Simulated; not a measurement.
## Al_i (8-fold void) (+3) in a 80-atom cell of Al2O3 (R-3c)

Aim: the structure, spin and electronic states of Al_i (8-fold void) in Al2O3 (R-3c) with charge +3. The model is a cell of 80 host atoms with 1 Al put in.

Method: plane-wave PAW DFT, PBEsol; relaxation and single points of a defect supercell at fixed charge in a uniform background.

## 1. The structure

The cell holds 81 atoms: 33 Al and 48 O. Its edges and angles: a = 10.280 Å, b = 10.280 Å, c = 10.280 Å, α = 55.3°, β = 55.3°, γ = 55.3°. It derives from Al2O3 (space group R-3c). Nearest the centre at fractional (0.495, 0.496, 0.009): Al81 at 0.00 Å, Al63 at 1.93 Å, Al12 at 1.93 Å, O47 at 1.93 Å, O10 at 1.93 Å, O59 at 1.98 Å, O28 at 1.99 Å, O75 at 2.04 Å. The cell carries charge +3.

Structure file:

```xyz
81
Lattice="4.7739 2.7562 8.6765 -4.7739 2.7562 8.6765 0.0000 -5.5124 8.6765" Properties=species:S:1:pos:R:3 pbc="T T T"
Al    0.0000    0.0000    8.4326
Al    0.0000    0.0000   11.0896
Al    0.0000    0.0000    1.9252
Al    0.0000    0.0000    4.5822
O     0.9268   -1.3781    5.4228
O     1.6569    0.1136    7.5920
O    -1.6569   -0.1136    5.4228
O     0.7301    1.4917    5.4228
O    -0.7301   -1.4917    7.5920
O    -0.9268    1.3781    7.5920
Al    0.0000   -2.7562   12.7708
Al    0.0000   -2.7562   15.4279
Al    0.0000   -2.7562    6.2634
Al    0.0000   -2.7562    8.9205
O     0.9268   -4.1343    9.7611
O     1.6569   -2.6426   11.9302
O    -1.6569   -2.8698    9.7611
O     0.7301   -1.2645    9.7611
O    -0.7301   -4.2479   11.9302
O    -0.9268   -1.3781   11.9302
Al   -2.3869    1.3781   12.7708
Al   -2.3869    1.3781   15.4279
Al   -2.3869    1.3781    6.2634
Al   -2.3869    1.3781    8.9205
O    -1.4601    0.0000    9.7611
O    -0.7301    1.4917   11.9302
O    -4.0438    1.2645    9.7611
O    -1.6569    2.8698    9.7611
O    -3.1170   -0.1136   11.9302
O    -3.3137    2.7562   11.9302
Al   -2.3869   -1.3781   17.1091
Al   -2.3869   -1.3781   19.7662
Al   -2.3869   -1.3781   10.6017
Al   -2.3869   -1.3781   13.2588
O    -1.4601   -2.7562   14.0994
O    -0.7301   -1.2645   16.2685
O    -4.0438   -1.4917   14.0994
O    -1.6569    0.1136   14.0994
O    -3.1170   -2.8698   16.2685
O    -3.3137    0.0000   16.2685
Al    2.3869    1.3781   12.7708
Al    2.3869    1.3781   15.4279
Al    2.3869    1.3781    6.2634
Al    2.3869    1.3781    8.9205
O     3.3137    0.0000    9.7611
O     4.0438    1.4917   11.9302
O     0.7301    1.2645    9.7611
O     3.1170    2.8698    9.7611
O     1.6569   -0.1136   11.9302
O     1.4601    2.7562   11.9302
Al    2.3869   -1.3781   17.1091
Al    2.3869   -1.3781   19.7662
Al    2.3869   -1.3781   10.6017
Al    2.3869   -1.3781   13.2588
O     3.3137   -2.7562   14.0994
O     4.0438   -1.2645   16.2685
O     0.7301   -1.4917   14.0994
O     3.1170    0.1136   14.0994
O     1.6569   -2.8698   16.2685
O     1.4601    0.0000   16.2685
Al    0.0000    2.7562   17.1091
Al    0.0000    2.7562   19.7662
Al    0.0000    2.7562   10.6017
Al    0.0000    2.7562   13.2588
O     0.9268    1.3781   14.0994
O     1.6569    2.8698   16.2685
O    -1.6569    2.6426   14.0994
O     0.7301    4.2479   14.0994
O    -0.7301    1.2645   16.2685
O    -0.9268    4.1343   16.2685
Al    0.0000    0.0000   21.4474
Al    0.0000    0.0000   24.1045
Al    0.0000    0.0000   14.9400
Al    0.0000    0.0000   17.5970
O     0.9268   -1.3781   18.4376
O     1.6569    0.1136   20.6068
O    -1.6569   -0.1136   18.4376
O     0.7301    1.4917   18.4376
O    -0.7301   -1.4917   20.6068
O    -0.9268    1.3781   20.6068
Al   -0.0052    2.6798    8.6765
```

Known beforehand: the electronic dielectric constant, (3.30, 3.30, 3.26), and the static one, (9.72, 9.72, 11.81), computed on the host (DFPT, PBEsol).

The cell's shortest repeat is 9.5 Å.

## 2. Geometry, PBEsol

Each atom starts 0.05 Å or so off its site in a random direction. Forces are taken at the zone centre alone. The cell holds 3 electrons fewer than the neutral one, with a uniform background that keeps it neutral on the whole.

Contents of qp3.relax/input.yaml:

```yaml
crystal:
  lattice:
    - [2.38693371, 1.37809682, 4.33826903]
    - [-2.38693371, 1.37809682, 4.33826903]
    - [0.0, -2.75619364, 4.33826903]
  atoms:
    - { symbol: Al, position: [0.64792089, 0.64792089, 0.64792089] }
    - { symbol: Al, position: [0.85207911, 0.85207911, 0.85207911] }
    - { symbol: Al, position: [0.14792089, 0.14792089, 0.14792089] }
    - { symbol: Al, position: [0.35207911, 0.35207911, 0.35207911] }
    - { symbol: O, position: [0.44414023, 0.05585977, 0.75] }
    - { symbol: O, position: [0.94414023, 0.25, 0.55585977] }
    - { symbol: O, position: [0.05585977, 0.75, 0.44414023] }
    - { symbol: O, position: [0.75, 0.44414023, 0.05585977] }
    - { symbol: O, position: [0.25, 0.55585977, 0.94414023] }
    - { symbol: O, position: [0.55585977, 0.94414023, 0.25] }
  supercell: [2, 2, 2]
  defects:
    - { interstitial: { symbol: Al, position: [0.494839, 0.495925, 0.009237] } }
total_charge: 3
basis:
  ecutwfc: 420
  xc_grid: 2
hamiltonian:
  xc: pbesol
kpoints:
  mp_grid: { grid: [1, 1, 1] }
scf:
  occupations: { method: fixed }
  max_iter: 60
output:
  forces: true
  charged_corrections: { epsilon: [3.3, 3.3, 3.26], static_epsilon: [9.72, 9.72, 11.81] }
relax:
  f_tol: 0.02
  max_steps: 80
  random_displacement: { amplitude: 0.05, seed: 1819 }
checkpoint:
  write: "../qp3.relax.run"
  compress: false
  write_wavefunctions: true
  write_every: 100000
```

Command:

```console
dft run input.yaml --threads 4 --pin off --max-ram 6594MiB --backend cpu --events-out ev --progress --plain --runs-dir out
```

Numbers of over 12 decimals in the logs are rounded to 6 here.

Output:

```text
[... repeated set-up lines and file paths are left out, and long positions are rounded to six places ...]
Engine: dft, aarch64-unknown-linux-gnu
Pseudopotentials: kind: paw
Pseudopotential: Al, paw, valence charge 3, recommended cutoff 420 eV (normal), Al.paw
Pseudopotential: O, paw, valence charge 6, recommended cutoff 420 eV (normal), O.paw
Functional definition: PBEsol
  exchange = pbesol_x
  correlation = pbesol_c
Crystal: 81 atoms, lattice volume = 684.980 Å³
Basis set: ecut = 420 eV, 13367 PW (Γ), exchange–correlation on 144×144×144 points (8 copies of the dense FFT grid, shifted against one another)
Bands: 273, of which v1, the nominal top of the filled ones, is band 192 counted from 1 (191 counted from 0)
Symmetry: 1 space group operations
k-points: 1
Non-local potential: Al, projectors of the file, l = 0: 2, l = 1: 2, l = 2: 1
Non-local potential: O, projectors of the file, l = 0: 2, l = 1: 2, l = 2: 1
PAW form: soft (Blöchl's): semilocal exchange-correlation on the pseudo side does not see the compensation charge
PAW frozen core: Al, regenerated for the run's functional, and the local potential with it (the file was generated under x = pbe(κ = 0.804, μ = 0.219515), c = pbe(β = 0.066725))
PAW frozen core: O, regenerated for the run's functional, and the local potential with it (the file was generated under x = pbe(κ = 0.804, μ = 0.219515), c = pbe(β = 0.066725))
PAW one-centre angular grid: Al, 110 points (default); XC on 64 Gauss nodes
PAW one-centre angular grid: O, 110 points (default); XC on 64 Gauss nodes
Initial density: superposition of atomic densities (neutral atoms scaled as one to the charged cell's electrons: chi_scale 0, normalization atom), corrected by the library's trained network
Initial wavefunctions: pseudopotential atomic-orbital guess
Functional: x = pbesol(κ = 0.804, μ = 0.123457), c = pbesol(β = 0.046)
SCF iter   1: F=—  HF=-44376.410780 eV  |F-HF|=—  |Δ(HF+E_count)|=         —  Δρ=1.12e-2  dr2=3.44e0  ethr=1.77e-3  ⟨swp⟩=5.0  Hψ=874  notcnv=0  defer=79
preconditioner: auto → Resta (q_TF=auto, 2.477 Å⁻¹)  ε∞=3.6  [insulator: Δε(μ)=4.557 eV  Ē_g=17.359 eV  n_scr=174 (ndim 8)  ℏωp=27.8 eV  f_vac=0.000  ε∞_Penn≈3.6]
SCF iter   2: F=—  HF=-44375.503953 eV  |F-HF|=—  |Δ(HF+E_count)|=   9.07e-1  Δρ=5.72e-3  dr2=8.31e-1  ethr=8.97e-4  ⟨swp⟩=3.0  Hψ=285  notcnv=0  defer=79
SCF iter   3: F=—  HF=-44375.251947 eV  |F-HF|=—  |Δ(HF+E_count)|=   2.52e-1  Δρ=2.62e-3  dr2=4.78e-2  ethr=2.17e-4  ⟨swp⟩=3.0  Hψ=664  notcnv=0  defer=79
SCF iter   4: F=—  HF=-44375.236760 eV  |F-HF|=—  |Δ(HF+E_count)|=   1.52e-2  Δρ=1.25e-3  dr2=7.53e-3  ethr=1.25e-5  ⟨swp⟩=3.0  Hψ=392  notcnv=0  defer=79
SCF iter   5: F=—  HF=-44375.235142 eV  |F-HF|=—  |Δ(HF+E_count)|=   1.62e-3  Δρ=3.79e-4  dr2=9.33e-4  ethr=1.96e-6  ⟨swp⟩=2.0  Hψ=467  notcnv=0  defer=79
SCF iter   6: F=—  HF=-44375.234888 eV  |F-HF|=—  |Δ(HF+E_count)|=   2.55e-4  Δρ=1.08e-4  dr2=7.29e-5  ethr=2.43e-7  ⟨swp⟩=2.0  Hψ=389  notcnv=0  defer=79
SCF iter   7: F=-44375.234875 eV  HF=-44375.234879 eV  |F-HF|=4.33e-6  |Δ(HF+E_count)|=   8.56e-6  Δρ=3.29e-5  dr2=7.49e-6  ethr=2.60e-9  ⟨swp⟩=4.0  Hψ=805  notcnv=0
SCF 1 converged in 7 iterations: F = -44375.234875 eV  dr2 = 7.49e-6
  greatest PAW one-centre occupation: 0.866 electrons in one spin orbital (limit 2), on the O atom at site 46 (counted from 0), in its partial waves of l = 0
relax step   1: F+E_penalty+E_count = -44375.23487496 eV  Δ(F+E_penalty+E_count) = +0.000e0 eV  max|allowed force component| = 1.506e1 eV/Å  Δτ_max = 0.0000 Å  (7 SCF iters, dr2 threshold 1.00e-5 eV, accepted)
[... the SCF cycles and remarks between the steps are left out from here to the last step ...]
relax step   2: F+E_penalty+E_count = -44382.85195683 eV  Δ(F+E_penalty+E_count) = -7.617e0 eV  max|allowed force component| = 6.304e0 eV/Å  Δτ_max = 0.1971 Å  (6 SCF iters, dr2 threshold 1.00e-4 eV, accepted)
relax step   3: F+E_penalty+E_count = -44385.75153514 eV  Δ(F+E_penalty+E_count) = -2.900e0 eV  max|allowed force component| = 2.625e-1 eV/Å  Δτ_max = 0.1789 Å  (6 SCF iters, dr2 threshold 1.00e-4 eV, accepted)
relax step   4: F+E_penalty+E_count = -44385.75956991 eV  Δ(F+E_penalty+E_count) = -8.035e-3 eV  max|allowed force component| = 3.333e-2 eV/Å  Δτ_max = 0.0208 Å  (5 SCF iters, dr2 threshold 4.31e-6 eV, accepted)
SCF iter   1: F=—  HF=-44385.759235 eV  |F-HF|=—  |Δ(HF+E_count)|=         —  Δρ=1.09e-4  dr2=8.16e-5  ethr=1.92e-7  ⟨swp⟩=4.0  Hψ=534  notcnv=0  defer=79
SCF iter   2: F=—  HF=-44385.759782 eV  |F-HF|=—  |Δ(HF+E_count)|=   5.47e-4  Δρ=5.52e-5  dr2=2.00e-5  ethr=2.12e-8  ⟨swp⟩=2.0  Hψ=425  notcnv=0  defer=78
SCF iter   3: F=—  HF=-44385.759777 eV  |F-HF|=—  |Δ(HF+E_count)|=   4.77e-6  Δρ=2.01e-5  dr2=1.98e-6  ethr=5.22e-9  ⟨swp⟩=2.0  Hψ=339  notcnv=0  defer=78
SCF iter   4: F=—  HF=-44385.759777 eV  |F-HF|=—  |Δ(HF+E_count)|=   4.62e-7  Δρ=4.61e-6  dr2=1.23e-7  ethr=5.16e-10  ⟨swp⟩=2.0  Hψ=386  notcnv=0  defer=78
SCF iter   5: F=-44385.759776 eV  HF=-44385.759776 eV  |F-HF|=8.89e-9  |Δ(HF+E_count)|=   9.92e-9  Δρ=1.64e-6  dr2=1.31e-8  ethr=2.60e-11  ⟨swp⟩=4.0  Hψ=682  notcnv=0
SCF 5 converged in 5 iterations: F = -44385.759776 eV  dr2 = 1.31e-8
relax step   5: F+E_penalty+E_count = -44385.75977649 eV  Δ(F+E_penalty+E_count) = -2.066e-4 eV  max|allowed force component| = 1.579e-3 eV/Å  Δτ_max = 0.0036 Å  (5 SCF iters, accepted)
NSCF: frozen V_eff on 1 k-points
the band table was solved once a step of the walk had ended and its energy, with any forces and stress, was formed, with the checks that follow a solve (1429 applications of the Hamiltonian). They found nothing against the state; [...]
SCF converged after 5 iterations
Free energy (F): -44385.759776 eV
Harris-Foulkes:  -44385.759776 eV  (|F-HF|=8.89e-9)
Internal energy: -44385.759776 eV  (E = F + TS)
E sigma→0 (E₀):  -44385.759776 eV
Fermi energy:    7.767332 eV
--- Per-component energies (eV) ---
  E_band       = 520.069635
  E_kinetic    = 9424.557883
  E_local      = -15787.122638  (includes V_loc(G=0)·N_el)
  E_nonlocal   = 2617.010915
  E_hartree    = 5836.457097
  E_xc         = -4863.656042
  E_vxc        = -5540.826959  (∫ρ·V_xc dr)
  E_paw        = -22347.743603  (= ΣΔE_a)
  E_vpaw       = -1866.577400  (= ΣTr[D̂ρ^β])
  E_aug_tail   = 0.121234  (compensation charges beyond the density's cutoff)
  E_ewald      = -19267.710029
  E_core_change = 2.325407  (= ΣΔE_core)
  E_smearing   = -0.000000  (= −TS)
  E_closure    = -0.000000  (closes the sum)
  E_deformation_potential = 56.833615  (in the stress; not in F)
  Σ components = -44385.759776   (vs F -44385.759776, Δ=0.00e0)
--- Forces (eV/Å), atoms counted from 1 ---
  atom   1  Al    -0.00014655    -0.00005602    -0.00012684
  atom   2  Al     0.00000521    -0.00001197     0.00016705
  [... 7 atoms left out ...]
  atom  10  O      0.00015657     0.00014704     0.00027425
  [... 1 atom left out ...]
  atom  12  Al     0.00005428    -0.00023578     0.00157863
  [... 15 atoms left out ...]
  atom  28  O      0.00007663    -0.00005372     0.00002981
  [... 7 atoms left out ...]
  atom  36  O      0.00014435    -0.00015609     0.00002001
  [... 10 atoms left out ...]
  atom  47  O     -0.00013353     0.00009706    -0.00023761
  [... 11 atoms left out ...]
  atom  59  O     -0.00025522    -0.00013908     0.00014127
  [... 3 atoms left out ...]
  atom  63  Al     0.00035228    -0.00004582    -0.00128054
  [... 11 atoms left out ...]
  atom  75  O     -0.00003721    -0.00028698    -0.00019316
  [... 5 atoms left out ...]
  atom  81  Al    -0.00027475     0.00032228    -0.00006246
  max |Σ_I F_I| component: 5.76e-6 eV/Å
--- Charged-cell corrections in eV (Makov–Payne, q = +3.000 e, ε = [9.720, 9.720, 11.810]) ---
  F (periodic)     = -44385.759776  (uncorrected; the corrections below are reported, never added to it)
  E_corr1          = +2.046970  (monopole, q²α_M/2ε̄L, of the cell on which ε is isotropic)
  F Makov-Payne    = -44383.712806  (F + E_corr1; no measured alignment; for a localised charge, not one spread in a band: unchecked)
  no potential alignment in this run, which stands beside a crystal: run the host's input off dft write-host-input, and read the two finished runs by dft place-levels (neither reads a slab, a wire or a sheet, whose cell leaves a vacuum)
--- Band table (eV) ---
  k-point 0: bands = ["-11.6675", "-10.8179", "-10.5993", "-10.4637", [... 265 left out ...] "20.6210", "20.6574", "20.6575", "20.7124"]
--- Relaxed structure (5 steps of the walk, 5 accepted, 0 SCFs on fresh bases) ---
  F+E_penalty+E_count = -44385.75977649 eV   max|allowed force component| = 1.579e-3 eV/Å
  atoms:
    - { symbol: Al, position: [0.318298, 0.318212, 0.332699] }
    - { symbol: Al, position: [0.424293, 0.427111, 0.428916] }
    [... 7 atoms left out ...]
    - { symbol: O, position: [0.296170, 0.464402, 0.115544] }
    [... 1 atom left out ...]
    - { symbol: Al, position: [0.410775, 0.410976, 0.911043] }
    [... 15 atoms left out ...]
    - { symbol: O, position: [0.384439, 0.703741, 0.035783] }
    [... 7 atoms left out ...]
    - { symbol: O, position: [0.464200, 0.615473, 0.796446] }
    [... 10 atoms left out ...]
    - { symbol: O, position: [0.535510, 0.384642, 0.203813] }
    [... 11 atoms left out ...]
    - { symbol: O, position: [0.615271, 0.296375, 0.964472] }
    [... 3 atoms left out ...]
    - { symbol: Al, position: [0.588932, 0.589146, 0.089211] }
    [... 11 atoms left out ...]
    - { symbol: O, position: [0.703537, 0.535715, 0.884714] }
    [... 5 atoms left out ...]
    - { symbol: Al, position: [0.499855, 0.500054, 0.000132] }
```

The job ended after 23 s (4 threads of Arm Neoverse V2, shared host; peak memory 0.93 GiB; 83 s of CPU time).

The steps of the relaxation:

```csv
step,energy less that of the first step (eV),largest force component (eV/Å)
1,0.0000,15.0618
2,-7.6171,6.3038
3,-10.5167,0.2625
4,-10.5247,0.0333
5,-10.5249,0.0016
```

The atoms that moved most (Å, from the sites as typed, ahead of the random displacement):

```csv
atom,dx,dy,dz,length
Al12,0.000,-0.001,-0.394,0.394
Al63,0.000,-0.001,0.394,0.394
Al64,0.000,-0.001,0.194,0.194
Al11,0.000,-0.001,-0.194,0.194
O36,0.009,-0.150,0.009,0.151
O75,-0.125,-0.083,-0.009,0.150
O28,0.133,-0.068,-0.009,0.150
O59,-0.134,0.066,0.009,0.149
```

The largest force component ends at 0.0016 eV/Å, within the tolerance of 0.02 eV/Å. The energy fell by 10.52 eV, counted from the randomly displaced start.

Neighbours of Al81 at the end:

```csv
atom,distance (Å)
O47,1.865
O59,1.865
O10,1.865
O28,1.865
O75,1.865
O36,1.865
Al63,2.319
Al12,2.319
```

(Part 1 of 2 ends here.)

[Logs are printed without paths, hosts, clocks, repeated set-up lines and the standing remarks that a program may print on its own settings, such as how far it seeks lower states.]

[Hosts, paths, dates, database ids (printed as entryN), source tags and the programs' standing remarks are cut or masked in the printed files.]

[A defect's name tells the site on which it was built; relaxed atoms can leave that site.]

[For some hosts the program warned that the k-mesh of the response run may be too coarse for force constants and the static dielectric constant; such warnings are not shown here.]
